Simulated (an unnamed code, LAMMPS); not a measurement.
# Molecular dynamics of amorphous carbon (123 atoms)

Wanted: a short trajectory of amorphous carbon (123 atoms) with its pair distributions.

Program: the unnamed code. Level of theory: Kohn-Sham DFT, revPBE, PAW (set soft_2), plane waves. Results are calculated unless marked as measured.

**1. The structure**

The cell holds 123 atoms: 123 C. Cell: a = 11.143 Å, b = 11.143 Å, c = 11.143 Å, α = 90.0°, β = 90.0°, γ = 90.0°. 123 atoms (123 C) placed at random at 1.77 g/cm³, melted at 6000 K for 10 ps at fixed volume with the LCBOP (Los and Fasolino, Phys. Rev. B 68, 024107 (2003)). Quenched from 6000 K to 500 K at 120 K/ps and fixed volume, held 5 ps, then minimised at fixed cell.

Before any run, some limits are plain. The quench rate of 120 K/ps is orders of magnitude faster than experiment, which tends to freeze in extra defects. The starting topology of bonds comes from the classical model. Only the Γ point is sampled, in a cell whose shortest periodic width is 11 Å.

**2. The classical run that made the cell**

A classical potential makes the cell.

This step: classical MD, LCBOP (Los and Fasolino, Phys. Rev. B 68, 024107 (2003)) (LAMMPS 22 Jul 2025 - Update 4).

in.lmp

```
# melt-quench of C123
units metal
atom_style atomic
boundary p p p
region box block 0 11.1432 0 11.1432 0 11.1432
create_box 1 box
mass 1 12.0110   # C
create_atoms 1 random 123 671749 NULL overlap 1.61 maxtry 2000
pair_style lcbop
pair_coeff * * C.lcbop C
neigh_modify delay 0 every 1 check yes
thermo_style custom step time temp pe press density
thermo_modify norm yes
timestep 0.0005
thermo 100
min_style cg
minimize 1e-4 1e-4 200 2000
reset_timestep 0
velocity all create 6000 671750 mom yes dist gaussian
fix lim all nve/limit 0.05
fix lan all langevin 6000 6000 0.05 671751 zero yes
thermo 500
run 1000 post no
unfix lim
unfix lan
thermo 3333
fix md all nvt temp 6000 6000 0.05
run 20000 post no
unfix md
thermo 9166
fix md all nvt temp 6000 500 0.05
run 91667 post no
unfix md
thermo 5000
fix md all nvt temp 500 500 0.05
run 10000 post no
unfix md
thermo 100
min_style cg
minimize 0 1e-3 2000 20000
write_dump all custom glass.dump id type xs ys zs modify sort id
```

On the command line:

```sh
> lmp -in in.lmp -log none -nocite
```

Numbers of over 12 decimals in the logs are rounded to 6 here.

The program printed:

```text
LAMMPS (22 Jul 2025 - Update 4)
Created orthogonal box = (0 0 0) to (11.1432 11.1432 11.1432)
Created 123 atoms
   Step          Time           Temp          PotEng         Press         Density
         0   0              0             -1.7750066     -366488.29      1.7729789
        36   0.018          0             -5.2982908      81508.751      1.7729789
Minimization stats:
  Stopping criterion = energy tolerance
  Energy initial, next-to-last, final =
     -1.77500664493441  -5.29817219389204  -5.29829084737657
  Force two-norm initial, final = 107.08432 8.2040423
  Iterations, force evaluations = 36 48
   Step          Time           Temp          PotEng         Press         Density
         0   0              6000          -5.2982908      154549.47      1.7729789
       500   0.25           6643.4597     -5.698143       39779.649      1.7729789
      1000   0.5            5603.9142     -5.7185477      2459.4226      1.7729789
   Step          Time           Temp          PotEng         Press         Density
      1000   0.5            5603.9142     -5.7185477      2459.2581      1.7729789
      3333   1.6665         5549.3949     -5.9720164      24412.332      1.7729789
      6666   3.333          5975.7728     -5.9189533      11611.697      1.7729789
      9999   4.9995         6552.6374     -5.8605288      11049.558      1.7729789
     13332   6.666          5933.5685     -5.9967467     -45858.754      1.7729789
     16665   8.3325         5543.3627     -5.9246383      45404.391      1.7729789
     19998   9.999          6298.1612     -6.031764       16319.947      1.7729789
[... 1 line left out ...]
   Step          Time           Temp          PotEng         Press         Density
[... 12 lines left out ...]
   Step          Time           Temp          PotEng         Press         Density
[... 3 lines left out ...]
    122667   61.3335        473.66031     -6.8633588     -111737.85      1.7729789
   Step          Time           Temp          PotEng         Press         Density
    122667   61.3335        473.66031     -6.8633588     -111737.85      1.7729789
    122700   61.35          473.66031     -6.9223211     -109298.15      1.7729789
    122734   61.367         473.66031     -6.9223232     -109347.32      1.7729789
Minimization stats:
  Stopping criterion = force tolerance
  Energy initial, next-to-last, final =
     -6.86335880757047  -6.92232315701673   -6.9223231571192
  Force two-norm initial, final = 25.385938 0.00094136386
  Iterations, force evaluations = 67 134
```

**3. Dynamics started at 900 K**

A Nosé–Hoover thermostat steers the temperature while disturbing the dynamics little. The time step is 1.0 fs.

input.yaml

```yaml
crystal:
  lattice:
    - [11.1432, 0.0, 0.0]
    - [0.0, 11.1432, 0.0]
    - [0.0, 0.0, 11.1432]
  atoms:
    - { symbol: C, position: [0.23059, 0.43371, 0.52603] }
    - { symbol: C, position: [0.37198, 0.59794, 0.67732] }
    - { symbol: C, position: [0.45284, 0.0226, 0.34538] }
    - { symbol: C, position: [0.59658, 0.44219, 0.82379] }
    - { symbol: C, position: [0.16902, 0.87232, 0.20141] }
    - { symbol: C, position: [0.21866, 0.67223, 0.83059] }
    - { symbol: C, position: [0.02886, 0.44524, 0.50136] }
    - { symbol: C, position: [0.13903, 0.85295, 0.47007] }
    - { symbol: C, position: [0.43318, 0.54684, 0.09607] }
    - { symbol: C, position: [0.73195, 0.96505, 0.57401] }
    - { symbol: C, position: [0.11363, 0.86431, 0.60257] }
    - { symbol: C, position: [0.72342, 0.69001, 0.0383] }
    - { symbol: C, position: [0.97198, 0.55909, 0.05553] }
    - { symbol: C, position: [0.20463, 0.28032, 0.84904] }
    - { symbol: C, position: [0.44442, 0.09802, 0.55096] }
    - { symbol: C, position: [0.90069, 0.7957, 0.58518] }
    - { symbol: C, position: [0.36826, 0.64754, 0.14017] }
    - { symbol: C, position: [0.40601, 0.50152, 0.97907] }
    - { symbol: C, position: [0.57435, 0.56718, 0.84947] }
    - { symbol: C, position: [0.30808, 0.3988, 0.61848] }
    - { symbol: C, position: [0.61028, 0.35081, 0.90957] }
    - { symbol: C, position: [0.07498, 0.12458, 0.64091] }
    - { symbol: C, position: [0.51731, 0.06756, 0.44491] }
    - { symbol: C, position: [0.89904, 0.56003, 0.94188] }
    - { symbol: C, position: [0.69447, 0.97622, 0.90856] }
    - { symbol: C, position: [0.76838, 0.00922, 0.79665] }
    - { symbol: C, position: [0.99057, 0.22013, 0.91618] }
    - { symbol: C, position: [0.52354, 0.955, 0.05649] }
    - { symbol: C, position: [0.28113, 0.6725, 0.47814] }
    - { symbol: C, position: [0.92522, 0.39524, 0.68985] }
    - { symbol: C, position: [0.83167, 0.7167, 0.66062] }
    - { symbol: C, position: [0.62222, 0.0241, 0.00386] }
    [... 85 atom lines left out ...]
    - { symbol: C, position: [0.06026, 0.13942, 0.1229] }
    - { symbol: C, position: [0.72546, 0.65545, 0.16292] }
    - { symbol: C, position: [0.41512, 0.96937, 0.23867] }
    - { symbol: C, position: [0.16756, 0.81856, 0.07881] }
    - { symbol: C, position: [0.10379, 0.44477, 0.18531] }
    - { symbol: C, position: [0.52805, 0.82251, 0.0665] }
kpoints:
  mp_grid: { grid: [1, 1, 1] }
hamiltonian:
  xc: revpbe
scf:
  occupations: { method: gaussian, width: 0.025 }
output:
  forces: true
  stress: true
md:
  timestep: 1.0
  n_steps: 129
  ensemble: nvt_nose_hoover
  temperature: 900
  initial_velocities: maxwell_boltzmann
  seed: 5718
```

On the command line:

```sh
> dft run input.yaml --threads 4 --pin off --max-ram 8192MiB --backend cpu --events-out ev --progress --plain --runs-dir out
```

The program printed:

```text
Warning: md: disabling space-group detection — thermal motion breaks the input geometry's symmetry, so no spatial operation reduces the k-mesh or symmetrises the density; time reversal is kept, so that k and −k are solved as one point where they differ and the mesh holds both, and exact exchange and, on two spinor components, a DFT+U term hold to it where the run has them: [...]
Warning: output.stress: scf.convergence.dr2_threshold = 1e-7 eV (the SCF's general default) is looser than the 1.08e-8 eV advised for a printed stress (1e-10 eV for each atom of the cell: 123, of which 108 are counted). What an SCF threshold leaves in a stress goes as its square root, and in the free energy as the threshold itself, and one threshold admits the most on a small cell: [...]
Engine: dft, aarch64-unknown-linux-gnu
Pseudopotentials: kind: paw
Pseudopotential: C, paw, valence charge 4, recommended cutoff 420 eV (normal), C.paw
[... 5 lines on functional and potentials left out ...]
Crystal: 123 atoms, lattice volume = 1383.661 Å³
Basis set: ecut = 420 eV, 27081 PW (Γ), exchange–correlation on 150×150×150 points (8 copies of the dense FFT grid, shifted against one another)
Bands: 369, of which v1, the nominal top of the filled ones, is band 246 counted from 1 (245 counted from 0)
Symmetry: 1 space group operations
k-points: 1
[... 4 lines on functional and potentials left out ...]
Initial density: superposition of atomic densities (neutral atoms: chi_scale 0, normalization atom), corrected by the library's trained network
Initial wavefunctions: pseudopotential atomic-orbital guess
Functional: x = revpbe(κ = 1.245, μ = 0.219515), c = pbe(β = 0.066725)
SCF iter   1: F=—  HF=-30862.336224 eV  |F-HF|=—  |Δ(HF+E_count)|=         —  Δρ=1.38e-2  dr2=6.50e0  ethr=1.77e-3  ⟨swp⟩=6.0  Hψ=1631  notcnv=0  defer=76
preconditioner: auto → LDOS  [insulator: Δε(μ)=0.040 eV  Ē_g=13.500 eV  σ=0.025 eV  W_gap=0.74  n_scr=256 (ndim 8)  ℏωp=22.1 eV  f_vac=0.174  D(μ)=48.76/eV (n_scr^D=388)  ε∞_Penn≈3.7  β→1.0]
SCF iter   2: F=—  HF=-30861.873832 eV  |F-HF|=—  |Δ(HF+E_count)|=   4.62e-1  Δρ=6.29e-3  dr2=1.08e0  ethr=1.32e-3  ⟨swp⟩=2.0  Hψ=434  notcnv=0  defer=112
SCF iter   3: F=—  HF=-30861.810450 eV  |F-HF|=—  |Δ(HF+E_count)|=   6.34e-2  Δρ=2.39e-3  dr2=1.70e-1  ethr=2.19e-4  ⟨swp⟩=2.0  Hψ=409  notcnv=0  defer=112
SCF iter   4: F=—  HF=-30861.802785 eV  |F-HF|=—  |Δ(HF+E_count)|=   7.67e-3  Δρ=1.01e-3  dr2=2.19e-2  ethr=3.45e-5  ⟨swp⟩=2.0  Hψ=453  notcnv=0  defer=112
SCF iter   5: F=—  HF=-30861.801426 eV  |F-HF|=—  |Δ(HF+E_count)|=   1.36e-3  Δρ=5.06e-4  dr2=6.33e-3  ethr=4.45e-6  ⟨swp⟩=3.0  Hψ=483  notcnv=0  defer=112
SCF iter   6: F=—  HF=-30861.801238 eV  |F-HF|=—  |Δ(HF+E_count)|=   1.88e-4  Δρ=3.10e-4  dr2=2.21e-3  ethr=1.29e-6  ⟨swp⟩=2.0  Hψ=296  notcnv=0  defer=112
SCF iter   7: F=—  HF=-30861.801194 eV  |F-HF|=—  |Δ(HF+E_count)|=   4.43e-5  Δρ=1.73e-4  dr2=6.63e-4  ethr=4.50e-7  ⟨swp⟩=2.0  Hψ=303  notcnv=0  defer=112
SCF iter   8: F=—  HF=-30861.801061 eV  |F-HF|=—  |Δ(HF+E_count)|=   1.33e-4  Δρ=9.35e-5  dr2=1.93e-4  ethr=1.35e-7  ⟨swp⟩=2.0  Hψ=441  notcnv=0  defer=112
SCF iter   9: F=—  HF=-30861.801044 eV  |F-HF|=—  |Δ(HF+E_count)|=   1.76e-5  Δρ=4.71e-5  dr2=5.04e-5  ethr=3.91e-8  ⟨swp⟩=2.0  Hψ=442  notcnv=0  defer=112
SCF iter  10: F=—  HF=-30861.798840 eV  |F-HF|=—  |Δ(HF+E_count)|=   2.20e-3  Δρ=2.25e-5  dr2=1.20e-5  ethr=1.02e-8  ⟨swp⟩=3.0  Hψ=592  notcnv=0  defer=112
SCF iter  11: F=—  HF=-30861.798839 eV  |F-HF|=—  |Δ(HF+E_count)|=   3.38e-7  Δρ=1.07e-5  dr2=2.94e-6  ethr=2.45e-9  ⟨swp⟩=2.0  Hψ=313  notcnv=0  defer=112
SCF iter  12: F=—  HF=-30861.798839 eV  |F-HF|=—  |Δ(HF+E_count)|=   8.94e-8  Δρ=4.32e-6  dr2=4.96e-7  ethr=5.97e-10  ⟨swp⟩=2.0  Hψ=441  notcnv=0  defer=112
SCF iter  13: F=-30861.798839 eV  HF=-30861.798839 eV  |F-HF|=7.20e-8  |Δ(HF+E_count)|=   1.26e-8  Δρ=1.93e-6  dr2=9.67e-8  ethr=2.03e-11  ⟨swp⟩=2.0  Hψ=1061  notcnv=0
SCF 1 converged in 13 iterations: F = -30861.798839 eV  dr2 = 9.67e-8
  greatest PAW one-centre occupation: 0.699 electrons in one spin orbital (limit 2), on the C atom at site 47 (counted from 0), in its partial waves of l = 0
md step     0: t =     0.00 fs  T =   900.0 K  F+E_penalty+E_count = -30861.79883916 eV  E_kin = 14.192748 eV  conserved = -30847.60609128 eV  P_inst = -5.7570 GPa  (13 SCF iters)
[... from here on, the SCF cycles and remarks between the steps are left out ...]
md step     1: t =     1.00 fs  T =   881.2 K  F+E_penalty+E_count = -30861.49976157 eV  E_kin = 13.896564 eV  conserved = -30847.60320514 eV  P_inst = -5.7300 GPa  (13 SCF iters)
md step     2: t =     2.00 fs  T =   846.0 K  F+E_penalty+E_count = -30860.93806506 eV  E_kin = 13.340650 eV  conserved = -30847.59749194 eV  P_inst = -5.6082 GPa  (15 SCF iters)
md step     3: t =     3.00 fs  T =   800.1 K  F+E_penalty+E_count = -30860.20639327 eV  E_kin = 12.616917 eV  conserved = -30847.58977819 eV  P_inst = -5.4077 GPa  (15 SCF iters)
md step     4: t =     4.00 fs  T =   751.4 K  F+E_penalty+E_count = -30859.42932137 eV  E_kin = 11.848610 eV  conserved = -30847.58149675 eV  P_inst = -5.1547 GPa  (16 SCF iters)
[...]
md step    11: t =    11.00 fs  T =   738.9 K  F+E_penalty+E_count = -30859.23669799 eV  E_kin = 11.652583 eV  conserved = -30847.60140257 eV  P_inst = -3.9820 GPa  (8 SCF iters)
md step    12: t =    12.00 fs  T =   748.8 K  F+E_penalty+E_count = -30859.39206428 eV  E_kin = 11.808552 eV  conserved = -30847.60538461 eV  P_inst = -3.9399 GPa  (8 SCF iters)
md step    13: t =    13.00 fs  T =   742.9 K  F+E_penalty+E_count = -30859.29100265 eV  E_kin = 11.714947 eV  conserved = -30847.60293076 eV  P_inst = -3.9052 GPa  (10 SCF iters)
md step    14: t =    14.00 fs  T =   723.8 K  F+E_penalty+E_count = -30858.97627779 eV  E_kin = 11.413350 eV  conserved = -30847.59513420 eV  P_inst = -3.8924 GPa  (10 SCF iters)
md step    15: t =    15.00 fs  T =   699.1 K  F+E_penalty+E_count = -30858.57228804 eV  E_kin = 11.024778 eV  conserved = -30847.58533670 eV  P_inst = -3.9275 GPa  (10 SCF iters)
md step    16: t =    16.00 fs  T =   678.4 K  F+E_penalty+E_count = -30858.23179333 eV  E_kin = 10.697433 eV  conserved = -30847.57811870 eV  P_inst = -4.0371 GPa  (9 SCF iters)
md step    17: t =    17.00 fs  T =   668.3 K  F+E_penalty+E_count = -30858.06553892 eV  E_kin = 10.538669 eV  conserved = -30847.57695774 eV  P_inst = -4.2364 GPa  (10 SCF iters)
md step    18: t =    18.00 fs  T =   670.1 K  F+E_penalty+E_count = -30858.09112553 eV  E_kin = 10.566621 eV  conserved = -30847.58143381 eV  P_inst = -4.5200 GPa  (9 SCF iters)
md step    19: t =    19.00 fs  T =   679.6 K  F+E_penalty+E_count = -30858.23977604 eV  E_kin = 10.716766 eV  conserved = -30847.58739218 eV  P_inst = -4.8647 GPa  (8 SCF iters)
md step    20: t =    20.00 fs  T =   691.2 K  F+E_penalty+E_count = -30858.41745846 eV  E_kin = 10.899444 eV  conserved = -30847.59050847 eV  P_inst = -5.2398 GPa  (17 SCF iters)
md step    21: t =    21.00 fs  T =   701.5 K  F+E_penalty+E_count = -30858.57031798 eV  E_kin = 11.062300 eV  conserved = -30847.58927841 eV  P_inst = -5.6196 GPa  (7 SCF iters)
md step    22: t =    22.00 fs  T =   711.1 K  F+E_penalty+E_count = -30858.70938075 eV  E_kin = 11.214611 eV  conserved = -30847.58542892 eV  P_inst = -5.9903 GPa  (6 SCF iters)
md step    23: t =    23.00 fs  T =   723.2 K  F+E_penalty+E_count = -30858.88608502 eV  E_kin = 11.404503 eV  conserved = -30847.58227665 eV  P_inst = -6.3484 GPa  (5 SCF iters)
[...]
md step   122: t =   122.00 fs  T =  1086.2 K  F+E_penalty+E_count = -30863.86575347 eV  E_kin = 17.128729 eV  conserved = -30847.59509487 eV  P_inst = -2.5704 GPa  (12 SCF iters)
md step   123: t =   123.00 fs  T =  1095.3 K  F+E_penalty+E_count = -30864.03315333 eV  E_kin = 17.273293 eV  conserved = -30847.59447847 eV  P_inst = -2.6239 GPa  (13 SCF iters)
md step   124: t =   124.00 fs  T =  1102.9 K  F+E_penalty+E_count = -30864.17295875 eV  E_kin = 17.391959 eV  conserved = -30847.59112648 eV  P_inst = -2.6695 GPa  (12 SCF iters)
md step   125: t =   125.00 fs  T =  1111.6 K  F+E_penalty+E_count = -30864.33335306 eV  E_kin = 17.529871 eV  conserved = -30847.58803397 eV  P_inst = -2.7166 GPa  (12 SCF iters)
md step   126: t =   126.00 fs  T =  1124.2 K  F+E_penalty+E_count = -30864.55945040 eV  E_kin = 17.729070 eV  conserved = -30847.58816219 eV  P_inst = -2.7735 GPa  (9 SCF iters)
md step   127: t =   127.00 fs  T =  1140.7 K  F+E_penalty+E_count = -30864.85012550 eV  E_kin = 17.988213 eV  conserved = -30847.59156253 eV  P_inst = -2.8411 GPa  (8 SCF iters)
md step   128: t =   128.00 fs  T =  1157.9 K  F+E_penalty+E_count = -30865.15541983 eV  E_kin = 18.259508 eV  conserved = -30847.59591634 eV  P_inst = -2.9126 GPa  (9 SCF iters)
md step   129: t =   129.00 fs  T =  1171.7 K  F+E_penalty+E_count = -30865.40837477 eV  E_kin = 18.477950 eV  conserved = -30847.59920294 eV  P_inst = -2.9789 GPa  (15 SCF iters)
SCF converged after 15 iterations
Free energy (F): -30865.408375 eV
Harris-Foulkes:  -30865.408375 eV  (|F-HF|=3.30e-8)
Internal energy: -30865.392350 eV  (E = F + TS)
E sigma→0 (E₀):  -30865.400362 eV
Entropy (-TS):   -0.016025 eV (-0.130 meV/atom)
Fermi energy:    4.460441 eV
--- Per-component energies (eV) ---
  E_band       = -2033.964715
  E_kinetic    = 10918.396909
  E_local      = -29114.646971  (includes V_loc(G=0)·N_el)
  E_nonlocal   = 3268.593665
  E_hartree    = 10428.254317
  E_xc         = -5832.532866
  E_vxc        = -7205.007845  (∫ρ·V_xc dr)
  E_paw        = -12289.075837  (= ΣΔE_a)
  E_vpaw       = -757.809476  (= ΣTr[D̂ρ^β])
  E_aug_tail   = 0.000876  (compensation charges beyond the density's cutoff)
  E_ewald      = -8242.947341
  E_core_change = -1.435102  (= ΣΔE_core)
  E_smearing   = -0.016025  (= −TS)
  E_closure    = 0.000000  (closes the sum)
  Σ components = -30865.408375   (vs F -30865.408375, Δ=0.00e0)
--- Forces (eV/Å), atoms counted from 1 ---
  atom   1  C     -1.75017512    -1.32802619    -0.03280715
  atom   2  C     -0.06153503    -0.83135568    -3.39233571
  atom   3  C      1.67489934     0.52700665     2.90094145
  atom   4  C     -2.74391681    -1.16990970    -1.71410572
  atom   5  C      0.95436939     1.00149893     1.76458875
  atom   6  C     -1.02630109    -1.71985055    -0.52694343
  atom   7  C      2.25803916     0.26536858     0.93649337
  atom   8  C      1.89708535     0.06751737    -2.29561313
  atom   9  C     -1.60100445     2.46798459     4.09926881
  atom  10  C     -0.19992330    -0.14185882     0.77260510
  atom  11  C     -0.83684262    -0.83357765     1.43143247
  atom  12  C      2.59194430    -1.10236031    -1.65549879
  atom  13  C      2.25231169    -0.77615779     0.43095002
  atom  14  C      3.62394021     2.79917108    -1.64530653
[...]
atom 122  C     -0.83677098     0.88112733     0.68656035
  atom 123  C      1.32232027     0.59010667    -1.35303600
  max |Σ_I F_I| component: 2.41e-5 eV/Å
--- Stress (GPa, compression-positive) ---
       -0.798658      -2.160570       3.365527
       -2.160570      -4.174712       1.751454
        3.365528       1.751454      -8.277548
  P = ⅓ Tr σ = -4.4170 GPa (-44.170 kbar)
--- MD trajectory: 129 steps, t = 0.0 → 129.0 fs ---
  final state: T = 1171.7 K   F+E_penalty+E_count = -30865.40837477 eV   E_kin = 18.477950 eV
  conserved energy: peak-to-peak 3.715e-2 eV (3.020e-4 eV/atom) over 129.0 fs
```

Elapsed: 20 min, on 4 threads of Arm Neoverse V2, shared host; peak memory 1.8 GiB.

The column dr2 measures how far the density is from self-consistency, as an energy; F and HF (Harris–Foulkes) agree once it is small.

The program notes that the SCF threshold is loose for the stress and it switched symmetry off.

Rows from the run:

| time (fs) | T (K) | potential (meV/atom) | conserved (meV/atom) |
| --- | --- | --- | --- |
| 0.0 | 900 | 0.0 | 0.00 |
| 9.0 | 691 | 27.1 | 0.20 |
| 17.0 | 668 | 30.4 | 0.24 |
| 26.0 | 783 | 16.3 | 0.13 |
| 34.0 | 834 | 10.7 | 0.15 |
| 43.0 | 951 | -3.2 | 0.09 |
| 52.0 | 867 | 9.0 | 0.21 |
| 60.0 | 965 | -2.5 | 0.15 |
| 69.0 | 959 | -0.4 | 0.23 |
| 77.0 | 977 | -1.7 | 0.15 |
| 86.0 | 1115 | -18.6 | 0.04 |
| 95.0 | 1215 | -30.7 | 0.12 |
| 103.0 | 1205 | -29.6 | 0.07 |
| 112.0 | 1118 | -19.4 | 0.03 |
| 120.0 | 1064 | -13.5 | 0.13 |
| 129.0 | 1172 | -29.3 | 0.06 |

Mean square displacement from the first frame to the last: C 0.30 Å².

Mean square displacement against time lag:

| time lag (fs) | mean square displacement (Å²) |
| --- | --- |
| 1.0 | 2.0e-4 |
| 3.0 | 0.00176 |
| 6.0 | 0.00667 |
| 9.0 | 0.0138 |
| 11.0 | 0.0193 |
| 14.0 | 0.0278 |
| 17.0 | 0.0364 |
| 19.0 | 0.0420 |
| 22.0 | 0.0502 |
| 25.0 | 0.0585 |
| 27.0 | 0.0642 |
| 30.0 | 0.0728 |
| 33.0 | 0.0814 |
| 35.0 | 0.0871 |
| 38.0 | 0.0954 |
| 41.0 | 0.103 |
| 43.0 | 0.108 |
| 46.0 | 0.115 |
| 49.0 | 0.122 |
| 51.0 | 0.126 |
| 54.0 | 0.132 |
| 57.0 | 0.139 |
| 59.0 | 0.144 |
| 62.0 | 0.151 |
| 65.0 | 0.159 |

Over the second half of 129 fs the temperature averages 1094 K with swings of 89 K r.m.s. The conserved energy stays within 0.30 meV/atom, peak to peak. The atoms reach a mean square displacement of 0.30 Å² at the end; the farthest move is 1.94 Å. The mean temperature of 1094 K lies well off the 900 K of the input, so the thermostat hasn't yet brought the run to equilibrium. The count of bonds goes from 179 in the first frame to 184 in the last, by one set of cutoffs: 3 pairs passed out of them and 8 came within. The run spans 0.13 ps, too short for its means to be equilibrium values.

(Part 1 of 2 ends here.)

[Logs are printed without paths, hosts, clocks, repeated set-up lines and the standing remarks that a program may print on its own settings, such as how far it seeks lower states.]

[Hosts, paths, dates, database ids (printed as entryN), source tags and the programs' standing remarks are cut or masked in the printed files.]
